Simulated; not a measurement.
## H_i (6-fold void) (+1) in a 64-atom cell of LiTaF6 (R-3)

Wanted: the geometry of H_i (6-fold void) at charge +1 in LiTaF6 (R-3), and the states that it brings. We take a cell of 64 host atoms with 1 H put in.

Method: plane-wave PAW DFT, PBEsol; relaxation and single points of a defect supercell at fixed charge in a uniform background.

### 1. Set-up

The cell holds 65 atoms: 8 Li, 8 Ta, 48 F and 1 H. Cell: a = 11.134 Å, b = 11.134 Å, c = 11.134 Å, α = 60.0°, β = 60.0°, γ = 60.0°. It derives from LiTaF6 (space group R-3). Nearest the centre at fractional (0.403, 0.403, 0.403): H65 at 0.00 Å, F36 at 2.19 Å, F13 at 2.19 Å, F19 at 2.19 Å, Ta58 at 2.65 Å, F40 at 2.86 Å, F23 at 2.86 Å, F14 at 2.86 Å. The cell carries charge +1.

As a file:

```xyz
65
Lattice="5.5634 3.2120 9.0934 -5.5634 3.2120 9.0934 0.0000 -6.4240 9.0934" Properties=species:S:1:pos:R:3 pbc="T T T"
Li    0.0000    0.0000    6.8200
Ta    0.0000    0.0000    0.0000
F     1.4170   -0.8578    7.9924
F    -1.4514   -0.7983    7.9924
F     0.0343    1.6561    7.9924
F    -1.4170    0.8578    5.6477
F     1.4514    0.7983    5.6477
F    -0.0343   -1.6561    5.6477
Li    0.0000   -3.2120   11.3667
Ta    0.0000   -3.2120    4.5467
F     1.4170   -4.0698   12.5391
F    -1.4514   -4.0103   12.5391
F     0.0343   -1.5559   12.5391
F    -1.4170   -2.3542   10.1944
F     1.4514   -2.4137   10.1944
F    -0.0343   -4.8681   10.1944
Li   -2.7817    1.6060   11.3667
Ta   -2.7817    1.6060    4.5467
F    -1.3646    0.7482   12.5391
F    -4.2331    0.8077   12.5391
F    -2.7474    3.2621   12.5391
F    -4.1987    2.4638   10.1944
F    -1.3303    2.4043   10.1944
F    -2.8160   -0.0501   10.1944
Li   -2.7817   -1.6060   15.9134
Ta   -2.7817   -1.6060    9.0934
F    -1.3646   -2.4638   17.0858
F    -4.2331   -2.4043   17.0858
F    -2.7474    0.0501   17.0858
F    -4.1987   -0.7482   14.7411
F    -1.3303   -0.8077   14.7411
F    -2.8160   -3.2621   14.7411
Li    2.7817    1.6060   11.3667
Ta    2.7817    1.6060    4.5467
F     4.1987    0.7482   12.5391
F     1.3303    0.8077   12.5391
F     2.8160    3.2621   12.5391
F     1.3646    2.4638   10.1944
F     4.2331    2.4043   10.1944
F     2.7474   -0.0501   10.1944
Li    2.7817   -1.6060   15.9134
Ta    2.7817   -1.6060    9.0934
F     4.1987   -2.4638   17.0858
F     1.3303   -2.4043   17.0858
F     2.8160    0.0501   17.0858
F     1.3646   -0.7482   14.7411
F     4.2331   -0.8077   14.7411
F     2.7474   -3.2621   14.7411
Li    0.0000    3.2120   15.9134
Ta    0.0000    3.2120    9.0934
F     1.4170    2.3542   17.0858
F    -1.4514    2.4137   17.0858
F     0.0343    4.8681   17.0858
F    -1.4170    4.0698   14.7411
F     1.4514    4.0103   14.7411
F    -0.0343    1.5559   14.7411
Li    0.0000    0.0000   20.4601
Ta    0.0000    0.0000   13.6401
F     1.4170   -0.8578   21.6325
F    -1.4514   -0.7983   21.6325
F     0.0343    1.6561   21.6325
F    -1.4170    0.8578   19.2878
F     1.4514    0.7983   19.2878
F    -0.0343   -1.6561   19.2878
H     0.0000    0.0000   10.9942
```

Screening for the image-charge correction: ε∞ = 2.05, ε0 = 6.02, computed on the host (DFPT, PBEsol).

The cell's shortest repeat is 11.1 Å.

### 2. Geometry, PBEsol

Random displacements of about 0.05 Å break the site symmetry at the start, so that the relaxation can reach a distorted minimum if there is one. Forces are taken at one point at (¼, ¼, ¼). The cell holds 1 electron fewer than the neutral one, with a uniform background that keeps it neutral on the whole.

Contents of qp1.relax/input.yaml:

```yaml
crystal:
  lattice:
    - [2.78168807, 1.60600837, 4.54669953]
    - [-2.78168807, 1.60600837, 4.54669953]
    - [0.0, -3.21201669, 4.54669955]
  atoms:
    - { symbol: Li, position: [0.5, 0.5, 0.5] }
    - { symbol: Ta, position: [0.0, 0.0, 0.0] }
    - { symbol: F, position: [0.75164076, 0.24222292, 0.76398312] }
    - { symbol: F, position: [0.24222292, 0.76398312, 0.75164076] }
    - { symbol: F, position: [0.76398312, 0.75164076, 0.24222292] }
    - { symbol: F, position: [0.24835924, 0.75777708, 0.23601688] }
    - { symbol: F, position: [0.75777708, 0.23601688, 0.24835924] }
    - { symbol: F, position: [0.23601688, 0.24835924, 0.75777708] }
  supercell: [2, 2, 2]
  defects:
    - { interstitial: { symbol: H, position: [0.403011, 0.403011, 0.403011] } }
total_charge: 1
basis:
  ecutwfc: 420
  xc_grid: 2
hamiltonian:
  xc: pbesol
kpoints:
  mp_grid: { grid: [1, 1, 1], shift: [0.25, 0.25, 0.25] }
scf:
  occupations: { method: fixed }
  max_iter: 100
output:
  forces: true
  charged_corrections: { epsilon: 2.05, static_epsilon: 6.02 }
relax:
  f_tol: 0.02
  max_steps: 80
  random_displacement: { amplitude: 0.05, seed: 3576 }
checkpoint:
  write: "../qp1.relax.run"
  compress: false
  write_wavefunctions: true
  write_every: 100000
```

Command:

```
$ dft run input.yaml --threads 4 --pin off --max-ram 6594MiB --backend cpu --events-out ev --progress --plain --runs-dir out
```

Numbers of over 12 decimals in the logs are rounded to 6 here.

Log:

```text
[... repeated set-up lines and file paths are left out, and long positions are rounded to six places ...]
Engine: dft, aarch64-unknown-linux-gnu
Pseudopotentials: kind: paw
Pseudopotential: Li, paw, valence charge 3, recommended cutoff 420 eV (normal), Li.paw
Pseudopotential: Ta, paw, valence charge 13, recommended cutoff 420 eV (normal), Ta.paw
Pseudopotential: F, paw, valence charge 7, recommended cutoff 420 eV (normal), F.paw
Pseudopotential: H, paw, valence charge 1, recommended cutoff 420 eV (normal), H.paw
Functional definition: PBEsol
  exchange = pbesol_x
  correlation = pbesol_c
Crystal: 65 atoms, lattice volume = 974.976 Å³
Basis set: ecut = 420 eV, 19063 PW (Γ), exchange–correlation on 150×150×150 points (8 copies of the dense FFT grid, shifted against one another)
Bands: 297, of which v1, the nominal top of the filled ones, is band 232 counted from 1 (231 counted from 0)
Symmetry: 1 space group operations
k-points: 1
Non-local potential: Li, projectors of the file, l = 0: 3, l = 1: 2, l = 2: 1
Non-local potential: Ta, projectors of the file, l = 0: 3, l = 1: 2, l = 2: 2, l = 3: 1
Non-local potential: F, projectors of the file, l = 0: 2, l = 1: 2, l = 2: 1
Non-local potential: H, projectors of the file, l = 0: 2, l = 1: 1
PAW form: soft (Blöchl's): semilocal exchange-correlation on the pseudo side does not see the compensation charge
PAW frozen core: Ta, regenerated for the run's functional, and the local potential with it (the file was generated under x = pbe(κ = 0.804, μ = 0.219515), c = pbe(β = 0.066725))
PAW frozen core: F, regenerated for the run's functional, and the local potential with it (the file was generated under x = pbe(κ = 0.804, μ = 0.219515), c = pbe(β = 0.066725))
PAW one-centre angular grid: Li, 110 points (default); XC on 64 Gauss nodes
PAW one-centre angular grid: Ta, 590 points (default); XC on 64 Gauss nodes
PAW one-centre angular grid: F, 110 points (default); XC on 64 Gauss nodes
PAW one-centre angular grid: H, 110 points (default); XC on 64 Gauss nodes
Initial density: superposition of atomic densities (neutral atoms scaled as one to the charged cell's electrons: chi_scale 0, normalization atom), corrected by the library's trained network
Initial wavefunctions: pseudopotential atomic-orbital guess
Functional: x = pbesol(κ = 0.804, μ = 0.123457), c = pbesol(β = 0.046)
SCF iter   1: F=—  HF=-118585.295071 eV  |F-HF|=—  |Δ(HF+E_count)|=         —  Δρ=1.52e-2  dr2=4.89e0  ethr=1.77e-3  ⟨swp⟩=5.0  Hψ=868  notcnv=0  defer=62
preconditioner: auto → Resta (q_TF=auto, 2.411 Å⁻¹)  ε∞=3.3  [insulator: Δε(μ)=3.361 eV  Ē_g=15.498 eV  n_scr=258 (ndim 8)  ℏωp=23.3 eV  f_vac=0.274  ε∞_Penn≈3.3]
SCF iter   2: F=—  HF=-118583.891456 eV  |F-HF|=—  |Δ(HF+E_count)|=    1.40e0  Δρ=7.63e-3  dr2=1.43e0  ethr=1.05e-3  ⟨swp⟩=3.0  Hψ=458  notcnv=0  defer=62
SCF iter   3: F=—  HF=-118583.813391 eV  |F-HF|=—  |Δ(HF+E_count)|=   7.81e-2  Δρ=5.14e-2  dr2=3.87e1  ethr=3.08e-4  ⟨swp⟩=3.0  Hψ=387  notcnv=0  defer=63  recentre
SCF iter   4: F=—  HF=-118583.577122 eV  |F-HF|=—  |Δ(HF+E_count)|=   2.36e-1  Δρ=6.44e-3  dr2=6.21e-1  ethr=3.08e-4  ⟨swp⟩=2.0  Hψ=467  notcnv=0  defer=63
SCF iter   5: F=—  HF=-118583.489582 eV  |F-HF|=—  |Δ(HF+E_count)|=   8.75e-2  Δρ=4.61e-3  dr2=3.46e-1  ethr=1.34e-4  ⟨swp⟩=2.0  Hψ=242  notcnv=0  defer=63
SCF iter   6: F=—  HF=-118583.432583 eV  |F-HF|=—  |Δ(HF+E_count)|=   5.70e-2  Δρ=3.22e-3  dr2=1.68e-1  ethr=7.45e-5  ⟨swp⟩=2.0  Hψ=455  notcnv=0  defer=63
SCF iter   7: F=—  HF=-118583.418611 eV  |F-HF|=—  |Δ(HF+E_count)|=   1.40e-2  Δρ=2.88e-3  dr2=1.32e-1  ethr=3.62e-5  ⟨swp⟩=2.0  Hψ=238  notcnv=0  defer=62
SCF iter   8: F=—  HF=-118583.409105 eV  |F-HF|=—  |Δ(HF+E_count)|=   9.51e-3  Δρ=2.54e-3  dr2=1.03e-1  ethr=2.84e-5  ⟨swp⟩=2.0  Hψ=238  notcnv=0  defer=62
SCF iter   9: F=—  HF=-118583.396775 eV  |F-HF|=—  |Δ(HF+E_count)|=   1.23e-2  Δρ=2.01e-3  dr2=6.42e-2  ethr=2.22e-5  ⟨swp⟩=2.0  Hψ=239  notcnv=0  defer=61
SCF iter  10: F=—  HF=-118583.385985 eV  |F-HF|=—  |Δ(HF+E_count)|=   1.08e-2  Δρ=1.06e-3  dr2=1.54e-2  ethr=1.38e-5  ⟨swp⟩=2.0  Hψ=314  notcnv=0  defer=61
SCF iter  11: F=—  HF=-118583.388069 eV  |F-HF|=—  |Δ(HF+E_count)|=   2.08e-3  Δρ=1.47e-3  dr2=3.56e-2  ethr=3.32e-6  ⟨swp⟩=2.0  Hψ=252  notcnv=0  defer=61  recentre
SCF iter  12: F=—  HF=-118583.385933 eV  |F-HF|=—  |Δ(HF+E_count)|=   2.14e-3  Δρ=1.31e-3  dr2=2.63e-2  ethr=3.32e-6  ⟨swp⟩=2.0  Hψ=237  notcnv=0  defer=61
SCF iter  13: F=—  HF=-118583.387691 eV  |F-HF|=—  |Δ(HF+E_count)|=   1.76e-3  Δρ=1.42e-3  dr2=3.22e-2  ethr=3.32e-6  ⟨swp⟩=2.0  Hψ=238  notcnv=0  defer=61
SCF iter  14: F=—  HF=-118583.386218 eV  |F-HF|=—  |Δ(HF+E_count)|=   1.47e-3  Δρ=9.97e-4  dr2=1.58e-2  ethr=3.32e-6  ⟨swp⟩=1.0  Hψ=236  notcnv=0  defer=61
SCF iter  15: F=—  HF=-118583.386589 eV  |F-HF|=—  |Δ(HF+E_count)|=   3.72e-4  Δρ=4.11e-3  dr2=2.66e-1  ethr=3.32e-6  ⟨swp⟩=1.0  Hψ=236  notcnv=0  defer=61  recentre
SCF iter  16: F=—  HF=-118583.385804 eV  |F-HF|=—  |Δ(HF+E_count)|=   7.85e-4  Δρ=4.41e-4  dr2=3.01e-3  ethr=3.32e-6  ⟨swp⟩=1.0  Hψ=236  notcnv=0  defer=61
SCF iter  17: F=—  HF=-118583.387126 eV  |F-HF|=—  |Δ(HF+E_count)|=   1.32e-3  Δρ=5.94e-4  dr2=5.55e-3  ethr=6.49e-7  ⟨swp⟩=1.0  Hψ=236  notcnv=0  defer=61
SCF iter  18: F=—  HF=-118583.387013 eV  |F-HF|=—  |Δ(HF+E_count)|=   1.12e-4  Δρ=9.45e-5  dr2=1.35e-4  ethr=6.49e-7  ⟨swp⟩=1.0  Hψ=236  notcnv=0  defer=61
SCF iter  19: F=—  HF=-118583.387021 eV  |F-HF|=—  |Δ(HF+E_count)|=   7.94e-6  Δρ=2.08e-4  dr2=6.81e-4  ethr=2.92e-8  ⟨swp⟩=1.0  Hψ=236  notcnv=0  defer=61
SCF iter  20: F=—  HF=-118583.387015 eV  |F-HF|=—  |Δ(HF+E_count)|=   5.92e-6  Δρ=1.38e-4  dr2=3.00e-4  ethr=2.92e-8  ⟨swp⟩=1.0  Hψ=236  notcnv=0  defer=61
SCF iter  21: F=—  HF=-118583.387011 eV  |F-HF|=—  |Δ(HF+E_count)|=   3.67e-6  Δρ=5.99e-5  dr2=5.59e-5  ethr=2.92e-8  ⟨swp⟩=1.0  Hψ=236  notcnv=0  defer=61
SCF iter  22: F=-118583.387011 eV  HF=-118583.387011 eV  |F-HF|=2.84e-7  |Δ(HF+E_count)|=   6.75e-7  Δρ=4.80e-6  dr2=3.49e-7  ethr=2.16e-9  ⟨swp⟩=2.0  Hψ=539  notcnv=0
SCF 1 converged in 22 iterations: F = -118583.387011 eV  dr2 = 3.49e-7
  greatest PAW one-centre occupation: 1.000 electrons in one spin orbital (limit 2), on the Ta atom at site 1 (counted from 0), in its partial waves of l = 0
relax step   1: F+E_penalty+E_count = -118583.38701053 eV  Δ(F+E_penalty+E_count) = +0.000e0 eV  max|allowed force component| = 6.083e0 eV/Å  Δτ_max = 0.0000 Å  (22 SCF iters, dr2 threshold 1.00e-5 eV, accepted)
[... the SCF cycles and remarks between the steps are left out from here to the last step ...]
[...]
relax step   9: F+E_penalty+E_count = -118588.54701581 eV  Δ(F+E_penalty+E_count) = -7.440e-2 eV  max|allowed force component| = 7.534e-1 eV/Å  Δτ_max = 0.1583 Å  (6 SCF iters, dr2 threshold 1.00e-4 eV, accepted)
relax step  10: F+E_penalty+E_count = -118588.65472672 eV  Δ(F+E_penalty+E_count) = -1.077e-1 eV  max|allowed force component| = 3.911e-1 eV/Å  Δτ_max = 0.1735 Å  (5 SCF iters, dr2 threshold 1.00e-4 eV, accepted)
relax step  11: F+E_penalty+E_count = -118588.73017274 eV  Δ(F+E_penalty+E_count) = -7.545e-2 eV  max|allowed force component| = 4.227e-1 eV/Å  Δτ_max = 0.1954 Å  (6 SCF iters, dr2 threshold 4.12e-5 eV, accepted)
relax step  12: F+E_penalty+E_count = -118588.84501221 eV  Δ(F+E_penalty+E_count) = -1.148e-1 eV  max|allowed force component| = 3.849e-1 eV/Å  Δτ_max = 0.1853 Å  (6 SCF iters, dr2 threshold 4.81e-5 eV, accepted)
relax step  13: F+E_penalty+E_count = -118588.97800985 eV  Δ(F+E_penalty+E_count) = -1.330e-1 eV  max|allowed force component| = 4.015e-1 eV/Å  Δτ_max = 0.1949 Å  (6 SCF iters, dr2 threshold 1.00e-4 eV, accepted)
relax step  14: F+E_penalty+E_count = -118589.10906338 eV  Δ(F+E_penalty+E_count) = -1.311e-1 eV  max|allowed force component| = 8.413e-1 eV/Å  Δτ_max = 0.1933 Å  (6 SCF iters, dr2 threshold 1.00e-4 eV, accepted)
relax step  15: F+E_penalty+E_count = -118589.17786087 eV  Δ(F+E_penalty+E_count) = -6.880e-2 eV  max|allowed force component| = 6.792e-1 eV/Å  Δτ_max = 0.0881 Å  (6 SCF iters, dr2 threshold 1.00e-4 eV, accepted)
relax step  16: F+E_penalty+E_count = -118589.20383674 eV  Δ(F+E_penalty+E_count) = -2.598e-2 eV  max|allowed force component| = 2.169e-1 eV/Å  Δτ_max = 0.1881 Å  (6 SCF iters, dr2 threshold 1.00e-4 eV, accepted)
relax step  17: F+E_penalty+E_count = -118589.23618407 eV  Δ(F+E_penalty+E_count) = -3.235e-2 eV  max|allowed force component| = 1.317e-1 eV/Å  Δτ_max = 0.0698 Å  (7 SCF iters, dr2 threshold 4.80e-6 eV, accepted)
relax step  18: F+E_penalty+E_count = -118589.24097215 eV  Δ(F+E_penalty+E_count) = -4.788e-3 eV  max|allowed force component| = 1.577e-1 eV/Å  Δτ_max = 0.1204 Å  (7 SCF iters, dr2 threshold 1.77e-6 eV, accepted)
relax step  19: F+E_penalty+E_count = -118589.24855706 eV  Δ(F+E_penalty+E_count) = -7.585e-3 eV  max|allowed force component| = 5.105e-2 eV/Å  Δτ_max = 0.0745 Å  (6 SCF iters, dr2 threshold 9.17e-6 eV, accepted)
SCF iter   1: F=—  HF=-118589.248597 eV  |F-HF|=—  |Δ(HF+E_count)|=         —  Δρ=8.83e-4  dr2=2.82e-3  ethr=1.14e-5  ⟨swp⟩=5.0  Hψ=591  notcnv=0  defer=63
SCF iter   2: F=—  HF=-118589.248593 eV  |F-HF|=—  |Δ(HF+E_count)|=   4.06e-6  Δρ=4.58e-4  dr2=7.65e-4  ethr=6.08e-7  ⟨swp⟩=2.0  Hψ=313  notcnv=0  defer=63
SCF iter   3: F=—  HF=-118589.248679 eV  |F-HF|=—  |Δ(HF+E_count)|=   8.62e-5  Δρ=1.62e-4  dr2=1.80e-4  ethr=1.65e-7  ⟨swp⟩=2.0  Hψ=434  notcnv=0  defer=60
SCF iter   4: F=—  HF=-118589.248644 eV  |F-HF|=—  |Δ(HF+E_count)|=   3.50e-5  Δρ=3.79e-5  dr2=1.48e-5  ethr=3.89e-8  ⟨swp⟩=2.0  Hψ=428  notcnv=0  defer=60
SCF iter   5: F=—  HF=-118589.249871 eV  |F-HF|=—  |Δ(HF+E_count)|=   1.23e-3  Δρ=1.67e-5  dr2=2.66e-6  ethr=3.20e-9  ⟨swp⟩=2.0  Hψ=460  notcnv=0  defer=60
SCF iter   6: F=—  HF=-118589.249871 eV  |F-HF|=—  |Δ(HF+E_count)|=   1.32e-7  Δρ=8.63e-6  dr2=6.55e-7  ethr=5.73e-10  ⟨swp⟩=3.0  Hψ=430  notcnv=0  defer=60
SCF iter   7: F=-118589.249871 eV  HF=-118589.249871 eV  |F-HF|=1.53e-8  |Δ(HF+E_count)|=   5.73e-8  Δρ=2.43e-6  dr2=7.89e-8  ethr=2.16e-11  ⟨swp⟩=3.0  Hψ=1094  notcnv=0
SCF 20 converged in 7 iterations: F = -118589.249871 eV  dr2 = 7.89e-8
relax step  20: F+E_penalty+E_count = -118589.24987083 eV  Δ(F+E_penalty+E_count) = -1.314e-3 eV  max|allowed force component| = 1.657e-2 eV/Å  Δτ_max = 0.0219 Å  (7 SCF iters, accepted)
NSCF: frozen V_eff on 1 k-points
the band table was solved once a step of the walk had ended and its energy, with any forces and stress, was formed, with the checks that follow a solve (1230 applications of the Hamiltonian). They found nothing against the state; [...]
SCF converged after 7 iterations
Free energy (F): -118589.249871 eV
Harris-Foulkes:  -118589.249871 eV  (|F-HF|=1.53e-8)
Internal energy: -118589.249871 eV  (E = F + TS)
E sigma→0 (E₀):  -118589.249871 eV
Fermi energy:    -0.737867 eV
--- Per-component energies (eV) ---
  E_band       = -6080.549393
  E_kinetic    = 12932.217080
  E_local      = -47586.662243  (includes V_loc(G=0)·N_el)
  E_nonlocal   = 3410.404085
  E_hartree    = 17950.262294
  E_xc         = -5563.237351
  E_vxc        = -6563.993099  (∫ρ·V_xc dr)
  E_paw        = -75632.521026  (= ΣΔE_a)
  E_vpaw       = -4173.138859  (= ΣTr[D̂ρ^β])
  E_aug_tail   = 0.098529  (compensation charges beyond the density's cutoff)
  E_ewald      = -24103.557657
  E_core_change = 3.746418  (= ΣΔE_core)
  E_smearing   = -0.000000  (= −TS)
  E_closure    = 0.000000  (closes the sum)
  E_deformation_potential = 9.866034  (in the stress; not in F)
  Σ components = -118589.249871   (vs F -118589.249871, Δ=0.00e0)
--- Forces (eV/Å), atoms counted from 1 ---
  atom   1  Li     0.00592287     0.00097818    -0.00254772
  atom   2  Ta     0.00583709     0.00040485     0.00726143
  [... 10 atoms left out ...]
  atom  13  F      0.01657111    -0.01535062    -0.00216660
  atom  14  F     -0.00571422    -0.00482635    -0.00921533
  [... 4 atoms left out ...]
  atom  19  F     -0.00172072     0.00840864     0.00875420
  [... 3 atoms left out ...]
  atom  23  F      0.00108599     0.00057156    -0.00179342
  atom  24  F     -0.00184914    -0.00117834    -0.00282762
  [... 11 atoms left out ...]
  atom  36  F      0.00763053     0.00441616    -0.00684421
  [... 1 atom left out ...]
  atom  38  F      0.00018581     0.00212223    -0.00222098
  [... 1 atom left out ...]
  atom  40  F      0.00139634    -0.00243746    -0.00276102
  [... 17 atoms left out ...]
  atom  58  Ta    -0.01504189     0.01370727    -0.00807301
  [... 6 atoms left out ...]
  atom  65  H     -0.00263204     0.00899754     0.00733463
  max |Σ_I F_I| component: 2.63e-5 eV/Å
--- Charged-cell corrections in eV (Makov–Payne, q = +1.000 e, ε = 6.020) ---
  F (periodic)     = -118589.249871  (uncorrected; the corrections below are reported, never added to it)
  E_corr1          = +0.348364  (monopole, q²α_M/2εL)
  F Makov-Payne    = -118588.901507  (F + E_corr1; no measured alignment; for a localised charge, not one spread in a band: unchecked)
  no potential alignment in this run, which stands beside a crystal: run the host's input off dft write-host-input, and read the two finished runs by dft place-levels (neither reads a slab, a wire or a sheet, whose cell leaves a vacuum)
--- Band table (eV) ---
  k-point 0: bands = ["-67.5682", "-67.4750", "-67.0832", "-67.0412", [... 289 left out ...] "12.5221", "12.6293", "12.7257", "12.8286"]
--- Relaxed structure (20 steps of the walk, 20 accepted, 0 SCFs on fresh bases) ---
  F+E_penalty+E_count = -118589.24987083 eV   max|allowed force component| = 1.657e-2 eV/Å
  atoms:
    - { symbol: Li, position: [0.257209, 0.247681, 0.244290] }
    - { symbol: Ta, position: [-0.002933, -0.004475, 0.001646] }
    [... 10 atoms left out ...]
    - { symbol: F, position: [0.366652, 0.385743, 0.597390] }
    - { symbol: F, position: [0.160025, 0.407131, 0.582715] }
    [... 4 atoms left out ...]
    - { symbol: F, position: [0.365792, 0.621491, 0.376997] }
    [... 3 atoms left out ...]
    - { symbol: F, position: [0.381907, 0.619198, 0.113411] }
    - { symbol: F, position: [0.107273, 0.644405, 0.355193] }
    [... 11 atoms left out ...]
    - { symbol: F, position: [0.618634, 0.395639, 0.361827] }
    [... 1 atom left out ...]
    - { symbol: F, position: [0.626758, 0.377176, 0.110957] }
    [... 1 atom left out ...]
    - { symbol: F, position: [0.610944, 0.131016, 0.387989] }
    [... 17 atoms left out ...]
    - { symbol: Ta, position: [0.500408, 0.515811, 0.481533] }
    [... 6 atoms left out ...]
    - { symbol: H, position: [0.267285, 0.409399, 0.576447] }
```

Wall time 3.6 min (4 threads of Arm Neoverse V2, shared host); peak memory 1.9 GiB; 14 min of CPU time.

Relaxation path:

```tsv
step	energy less that of the first step (eV)	largest force component (eV/Å)
1	0.0000	6.0834
2	-1.7279	3.2245
3	-2.6791	1.9230
4	-3.4639	1.3659
5	-4.1568	1.1253
6	-4.6318	0.9013
7	-4.9560	0.6557
8	-5.0856	0.5511
9	-5.1600	0.7534
10	-5.2677	0.3911
11	-5.3432	0.4227
12	-5.4580	0.3849
13	-5.5910	0.4015
14	-5.7221	0.8413
15	-5.7909	0.6792
16	-5.8168	0.2169
17	-5.8492	0.1317
18	-5.8540	0.1577
19	-5.8615	0.0510
20	-5.8629	0.0166
```

The atoms that moved most (Å, from the sites as typed, ahead of the random displacement, the mean shift of all atoms taken out):

```tsv
atom	dx	dy	dz	length
H65	-0.787	-1.535	0.409	1.773
F14	0.046	0.428	0.270	0.508
Li9	0.208	-0.408	-0.039	0.459
F45	0.284	0.003	0.299	0.412
F13	-0.137	0.130	-0.257	0.319
F53	0.267	-0.097	0.088	0.297
F43	0.038	-0.226	-0.173	0.287
F16	-0.236	0.024	-0.162	0.287
```

The largest force component ends at 0.0166 eV/Å, within the tolerance of 0.02 eV/Å. The energy fell by 5.86 eV, counted from the randomly displaced start.

Neighbours of H65 at the end:

```tsv
atom	distance (Å)
F13	1.119
F14	1.173
Li9	2.311
F19	2.572
F15	2.736
F12	2.741
Ta58	2.887
F24	3.060
Ta26	3.085
```

Among the atoms that came to bonding distance: F13–H65 1.12 Å (from 2.19); F14–H65 1.17 Å (from 2.86).

(Continued in part 2 of 2.)

[Logs are printed without paths, hosts, clocks, repeated set-up lines and the standing remarks that a program may print on its own settings, such as how far it seeks lower states.]

[Hosts, paths, dates, database ids (printed as entryN), source tags and the programs' standing remarks are cut or masked in the printed files.]

[A defect's name tells the site on which it was built; relaxed atoms can leave that site.]

[For some hosts the program warned that the k-mesh of the response run may be too coarse for force constants and the static dielectric constant; such warnings are not shown here.]
